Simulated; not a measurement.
# Monolayer SrBi2O4: surface electronic structure

Aim: the bands that angle-resolved photoemission would see on monolayer SrBi2O4, and the vacuum level. Spin–orbit coupling is left out of the bands unless a step names it.

Main program and level: unnamed code; DFT, LDA, plane-wave PAW, default files, scalar-relativistic.

## 1. Set-up

The structure is monoclinic, space group C2/m (No. 12). Conventional cell: a = 19.576 Å, b = 4.339 Å, c = 6.209 Å, α = 90.00°, β = 95.59°, γ = 90.00°. Nearest to Bi lie 4 O at 2.03 to 2.28 Å. Nearest to Bi lie 4 O at 2.05 to 2.28 Å. Sr has 7 O at 2.51 to 2.84 Å nearest. O has 3 Bi at 2.16 to 2.28 Å nearest. O has 1 Bi at 2.05 Å and 3 Sr at 2.51 to 2.67 Å nearest. Nearest to O lie 1 Bi at 2.03 Å and 3 Sr at 2.51 to 2.60 Å. Farther neighbours and most contacts between anions are not listed.

## 2. The crystal that the slab is cut from

The crystal itself, as given and without relaxation, is the reference for what the surface changes.

Contents of input.yaml:

```yaml
crystal:
  lattice:
    - [9.7881995865, -2.1695304453, 0.0]
    - [9.7881995865, 2.1695304453, 0.0]
    - [-0.6050911319, 0.0, 6.1798330468]
  atoms:
    - { symbol: Bi, position: [0.09762608, 0.09762608, 0.82601891] }
    - { symbol: Bi, position: [0.90237392, 0.90237392, 0.17398109] }
    - { symbol: Bi, position: [0.42033177, 0.42033177, 0.72532146] }
    - { symbol: Bi, position: [0.57966823, 0.57966823, 0.27467854] }
    - { symbol: Sr, position: [0.23837716, 0.23837716, 0.25644472] }
    - { symbol: Sr, position: [0.76162284, 0.76162284, 0.74355528] }
    - { symbol: O, position: [0.59005016, 0.59005016, 0.93219433] }
    - { symbol: O, position: [0.40994984, 0.40994984, 0.06780567] }
    - { symbol: O, position: [0.32039009, 0.32039009, 0.59261122] }
    - { symbol: O, position: [0.67960991, 0.67960991, 0.40738878] }
    - { symbol: O, position: [0.20168658, 0.20168658, 0.85769351] }
    - { symbol: O, position: [0.79831342, 0.79831342, 0.14230649] }
    - { symbol: O, position: [0.0932668, 0.0932668, 0.17374723] }
    - { symbol: O, position: [0.9067332, 0.9067332, 0.82625277] }
kpoints:
  mp_grid: { grid: [6, 6, 6] }
scf:
  occupations: { method: fermi_dirac, width: 0.02 }
  n_extra_bands: 14
hamiltonian:
  xc: lda
  pseudopotentials: { kind: paw }
output:
  forces: true
  stress: true
  dos:
    projected: true
    de: 0.05
    e_range: [-30, 12]
    nscf_kmesh: { grid: [10, 10, 6] }
```

Command:

```sh
$ dft run input.yaml --threads 4 --pin off --max-ram 14336MiB --backend cpu --events-out ev --progress --plain --runs-dir out
```

Numbers of over 12 decimals in the logs are rounded to 6 here.

Log:

```text
basis.fft_grid_basis auto: the FFT boxes are laid along the combinations [[1, -1, 0], [0, 1, 0], [0, 0, 1]] of the cell's own vectors, 4.339, 10.026 and 6.209 Å long. The dense box has 30×72×45 points. Along the cell's own vectors, as sized, it would have 72×72×45, 2.40 times as many. Of the 4 symmetry operations that the crystal satisfies within crystal.symmetry.tolerance (time reversal apart; of a slab, those that  [...]
scf.n_extra_bands = 14 over 64 filled bands (N_el = 128.0): the run solves 78 bands
Engine: dft, aarch64-unknown-linux-gnu
Pseudopotentials: kind: paw
Pseudopotential: Bi, paw, valence charge 15, recommended cutoff 420 eV (normal), Bi.paw
Pseudopotential: Sr, paw, valence charge 10, recommended cutoff 420 eV (normal), Sr.paw
Pseudopotential: O, paw, valence charge 6, recommended cutoff 420 eV (normal), O.paw
Functional definition: SPW92
  exchange = slater_x
  correlation = pw_c
Crystal: 14 atoms, lattice volume = 262.467 Å³
Basis set: ecut = 420 eV, 5143 PW (Γ), FFT grids on a1−a2, a2, a3
Bands: 78, of which v1, the nominal top of the filled ones, is band 64 counted from 1 (63 counted from 0)
Symmetry: 4 space group operations
Space group: C2/m (ITA 12), of the structure as read, at distance tolerance 6.4e-5 Å
k-points: 68 of 216
Non-local potential: Bi, projectors of the file, l = 0: 2, l = 1: 2, l = 2: 2, l = 3: 2
Non-local potential: Sr, projectors of the file, l = 0: 3, l = 1: 2, l = 2: 2
Non-local potential: O, projectors of the file, l = 0: 2, l = 1: 2, l = 2: 1
PAW form: soft (Blöchl's): semilocal exchange-correlation on the pseudo side does not see the compensation charge
PAW frozen core: Bi, regenerated for the run's functional, and the local potential with it (the file was generated under x = pbe(κ = 0.804, μ = 0.219515), c = pbe(β = 0.066725))
PAW frozen core: Sr, regenerated for the run's functional, and the local potential with it (the file was generated under x = pbe(κ = 0.804, μ = 0.219515), c = pbe(β = 0.066725))
PAW frozen core: O, regenerated for the run's functional, and the local potential with it (the file was generated under x = pbe(κ = 0.804, μ = 0.219515), c = pbe(β = 0.066725))
PAW one-centre angular grid: Bi, 590 points (default); XC on 64 Gauss nodes
PAW one-centre angular grid: Sr, 110 points (default); XC on 64 Gauss nodes
PAW one-centre angular grid: O, 110 points (default); XC on 64 Gauss nodes
Initial density: superposition of atomic densities (neutral atoms: chi_scale 0, normalization atom), corrected by the library's trained network
Initial wavefunctions: pseudopotential atomic-orbital guess
Functional: x = slater, c = lda
SCF iter   1: F=—  HF=-59678.302634 eV  |F-HF|=—  |Δ(HF+E_count)|=         —  Δρ=1.45e-2  dr2=5.67e-1  ethr=1.77e-3  ⟨swp⟩=7.3  Hψ=24447  notcnv=0  defer=88
preconditioner: auto → Resta (q_TF=auto, 2.421 Å⁻¹)  ε∞=3.3  [insulator: Δε(μ)=2.415 eV  Ē_g=16.923 eV  σ=0.020 eV  W_gap=1.00  n_scr=60 (ndim 8)  ℏωp=25.5 eV  f_vac=0.052  D(μ)=0.00/eV (n_scr^D=0)  ε∞_Penn≈3.3]
SCF iter   2: F=—  HF=-59678.209570 eV  |F-HF|=—  |Δ(HF+E_count)|=   9.31e-2  Δρ=7.16e-3  dr2=1.20e-1  ethr=4.43e-4  ⟨swp⟩=3.0  Hψ=9043  notcnv=0  defer=589
SCF iter   3: F=—  HF=-59678.186414 eV  |F-HF|=—  |Δ(HF+E_count)|=   2.32e-2  Δρ=2.03e-3  dr2=7.49e-3  ethr=9.37e-5  ⟨swp⟩=2.4  Hψ=6878  notcnv=0  defer=589
SCF iter   4: F=—  HF=-59678.185229 eV  |F-HF|=—  |Δ(HF+E_count)|=   1.19e-3  Δρ=1.37e-3  dr2=5.00e-3  ethr=5.85e-6  ⟨swp⟩=2.5  Hψ=8760  notcnv=0  defer=589
SCF iter   5: F=—  HF=-59678.184381 eV  |F-HF|=—  |Δ(HF+E_count)|=   8.47e-4  Δρ=2.57e-4  dr2=1.87e-4  ethr=3.90e-6  ⟨swp⟩=2.0  Hψ=6513  notcnv=0  defer=589
SCF iter   6: F=—  HF=-59678.184379 eV  |F-HF|=—  |Δ(HF+E_count)|=   2.05e-6  Δρ=7.61e-5  dr2=2.45e-5  ethr=1.46e-7  ⟨swp⟩=3.0  Hψ=9031  notcnv=0  defer=589
SCF iter   7: F=—  HF=-59678.184399 eV  |F-HF|=—  |Δ(HF+E_count)|=   2.02e-5  Δρ=4.53e-5  dr2=6.76e-6  ethr=1.91e-8  ⟨swp⟩=2.0  Hψ=6651  notcnv=0  defer=589
SCF iter   8: F=—  HF=-59678.184399 eV  |F-HF|=—  |Δ(HF+E_count)|=   1.35e-7  Δρ=3.08e-5  dr2=2.46e-6  ethr=5.28e-9  ⟨swp⟩=2.0  Hψ=6445  notcnv=0  defer=589
SCF iter   9: F=-59678.184399 eV  HF=-59678.184399 eV  |F-HF|=2.38e-8  |Δ(HF+E_count)|=   2.36e-7  Δρ=5.39e-6  dr2=8.34e-8  ethr=7.81e-11  ⟨swp⟩=11.1  Hψ=29370  notcnv=0
SCF 1 converged in 9 iterations: F = -59678.184399 eV  dr2 = 8.34e-8
  greatest PAW one-centre occupation: 0.992 electrons in one spin orbital (limit 2), on the Bi atom at site 3 (counted from 0), in its partial waves of l = 2
NSCF: frozen V_eff on 172 k-points
SCF converged after 9 iterations
Free energy (F): -59678.184399 eV
Harris-Foulkes:  -59678.184399 eV  (|F-HF|=2.38e-8)
Internal energy: -59678.184399 eV  (E = F + TS)
E sigma→0 (E₀):  -59678.184399 eV
Fermi energy:    8.137857 eV
--- Per-component energies (eV) ---
  E_band       = -697.289633
  E_kinetic    = 3090.114154
  E_local      = -11166.637830  (includes V_loc(G=0)·N_el)
  E_nonlocal   = 3084.971948
  E_hartree    = 3743.279385
  E_xc         = -1522.942982
  E_vxc        = -1645.428208  (∫ρ·V_xc dr)
  E_paw        = -47788.244551  (= ΣΔE_a)
  E_vpaw       = -1546.892832  (= ΣTr[D̂ρ^β])
  E_aug_tail   = 0.017748  (compensation charges beyond the density's cutoff)
  E_ewald      = -9120.086374
  E_core_change = 1.344103  (= ΣΔE_core)
  E_smearing   = -0.000000  (= −TS)
  E_closure    = -0.000000  (closes the sum)
  Σ components = -59678.184399   (vs F -59678.184399, Δ=0.00e0)
--- Forces (eV/Å), atoms counted from 1 ---
  atom   1  Bi     0.38236113     0.00000000     0.34303079
  atom   2  Bi    -0.38236113     0.00000000    -0.34303079
  atom   3  Bi    -0.44970893     0.00000000     0.15832981
  atom   4  Bi     0.44970893     0.00000000    -0.15832981
  atom   5  Sr     0.02610076     0.00000000    -0.05299478
  atom   6  Sr    -0.02610076     0.00000000     0.05299478
  atom   7  O     -0.07376015     0.00000000     0.11660143
  atom   8  O      0.07376015     0.00000000    -0.11660143
  atom   9  O      0.10024961     0.00000000     0.06466139
  atom  10  O     -0.10024961     0.00000000    -0.06466139
  atom  11  O     -0.17923974     0.00000000     0.05217940
  atom  12  O      0.17923974     0.00000000    -0.05217940
  atom  13  O      0.02955453     0.00000000    -0.09921494
  atom  14  O     -0.02955453     0.00000000     0.09921494
  max |Σ_I F_I| component: 1.39e-16 eV/Å
--- Stress (GPa, compression-positive) ---
       -4.176577       0.000000      -0.454797
        0.000000      -4.222789       0.000000
       -0.454797       0.000000      -3.774734
  P = ⅓ Tr σ = -4.0580 GPa (-40.580 kbar)
--- Band table (eV; the first three rows and the last of 68) ---
  k-point 0: bands = [... 60 lower, 6.2717, 6.4318, 6.5117, 6.8550, 9.9724, 10.5856, 11.0855, 11.5218, ... 10 higher]
  k-point 1: bands = [... 60 lower, 6.3000, 6.4011, 6.5196, 6.8052, 9.8044, 10.4680, 10.7219, 11.5205, ... 10 higher]
  k-point 2: bands = [... 60 lower, 6.2683, 6.3203, 6.5224, 6.6875, 9.5562, 9.9235, 10.5559, 11.3977, ... 10 higher]
  k-point 67: bands = [... 60 lower, 6.1627, 6.2465, 6.4334, 6.7664, 9.4312, 9.7229, 10.6990, 11.3452, ... 10 higher]
```

The job ended after 97 s (4 threads of Arm Neoverse V1, shared host; peak memory 1.8 GiB; 6.3 min of CPU time).

This step gave:

```yaml
free_energy: -59678.1844 eV
fermi_energy: 8.138 eV
symmetry_operations: 4
pressure: -4.058 GPa
gap_on_the_k_mesh: 2.576 eV
zero_of_energy: valence-band maximum
share_of_occupied_states_in_no_projected_shell: 0.0075 of the occupied states in the window
```

Maxima picked by a test of local sharpness, so broad peaks and shoulders can be missing; peaks within 0.45 eV of a curve's cut are left out. Valence peaks, by row, the first 40 of 61 rows:

```csv
photon energy (eV),binding energy (eV),height (% of the maximum within 13 eV),main shell,its share (%)
21.2,9.413,15.85,O 2p,63.56
21.2,4.963,12.25,O 2p,78.78
21.2,3.763,37.45,O 2p,77.48
21.2,2.563,51.49,O 2p,84.9
21.2,2.113,51.4,O 2p,86.57
21.2,0.7627,100,O 2p,94.3
100,21.51,763.7,Bi 5d,99.6
100,17.76,22.4,O 2s,90.94
100,15.96,57.92,O 2s,89.18
100,15.61,57.61,O 2s,89.38
100,13.81,22.48,Sr 4p,61.64
100,13.51,21.57,O 2s,49.58
100,9.413,17.4,O 2p,60.65
100,7.713,4.184,O 2s,48.14
100,4.963,10.6,O 2p,95.3
100,3.763,32.45,O 2p,93.64
100,2.463,48.08,O 2p,95.66
100,2.113,48.35,O 2p,96.36
100,0.7627,100,O 2p,98.75
1487,21.51,8142,Bi 5d,99.91
1487,17.76,116.8,O 2s,72.12
1487,17.06,66.94,O 2s,70.09
1487,15.96,331.7,O 2s,64.35
1487,15.61,320,O 2s,66.49
1487,13.86,755.4,Sr 4p,96.46
1487,13.51,485.2,Sr 4p,88.33
1487,9.413,100,Bi 6s,72.73
1487,3.763,35.1,Bi 6p,55.19
1487,2.563,37.48,Bi 6p,44.87
1487,2.113,34.8,Bi 6p,41.13
1487,1.763,33.53,O 2p,33.32
1487,0.6627,42.17,O 2p,47.57
1487,0.4127,44.03,O 2p,42.33
5415,21.51,5040,Bi 5d,99.95
5415,17.76,54.19,O 2s,43.97
5415,15.96,130.7,O 2s,46.21
5415,15.61,122.7,O 2s,49.06
5415,13.86,320.4,Sr 4p,96.6
5415,13.51,205.3,Sr 4p,88.68
5415,9.413,100,Bi 6s,90.6
```

The spectra weight each projected shell by its atomic cross section (Dirac–Hartree–Slater) and angular factor, for unpolarised light with the analyser at 90° from the beam. Broadening, on top of any smearing of the DOS itself: a Gaussian of 0.15 eV and a Lorentzian of 0.1 eV plus 0 times the binding energy (full widths), Fermi edge at 300 K. Curves are cut 10 eV under the photon energy, above any shell that the free atom's threshold puts out of reach, or at the lower edge of the window: 11.2 eV at 21.2 eV, 23.4 eV at 100 eV, 23.4 eV at 1486.7 eV, 23.4 eV at 5414.7 eV and 23.4 eV at 5950 eV. Dipole terms alone, which is rough above 3 keV; no background, satellites or final-state effects.

Share of each shell in the spectrum's area (%), by photon energy:

```csv
shell,21.2 eV,100 eV,1486.7 eV,5414.7 eV,5950 eV
Bi 6s,2.3,0.3,2.1,4.4,4.8
Bi 6p,8.9,0.4,1.4,2.9,3.1
Bi 5d,0.0,50.6,77.5,81.4,81.0
Sr 4p,0.0,1.4,10.4,7.5,7.4
O 2s,0.0,12.5,7.4,3.5,3.5
O 2p,87.0,34.7,1.0,0.1,0.1
Sr 4d*,1.8,0.0,0.1,0.0,0.0
```

[end of part 1 of 4]

[Logs are printed without paths, hosts, clocks, repeated set-up lines and the standing remarks that a program may print on its own settings, such as how far it seeks lower states.]

[Hosts, paths, dates, database ids (printed as entryN), source tags and the programs' standing remarks are cut or masked in the printed files.]

[Maps of the electrostatic potential energy from the program leave out the sawtooth potential of an applied field or a dipole correction, so their vacuum need not be flat; work functions include it.]
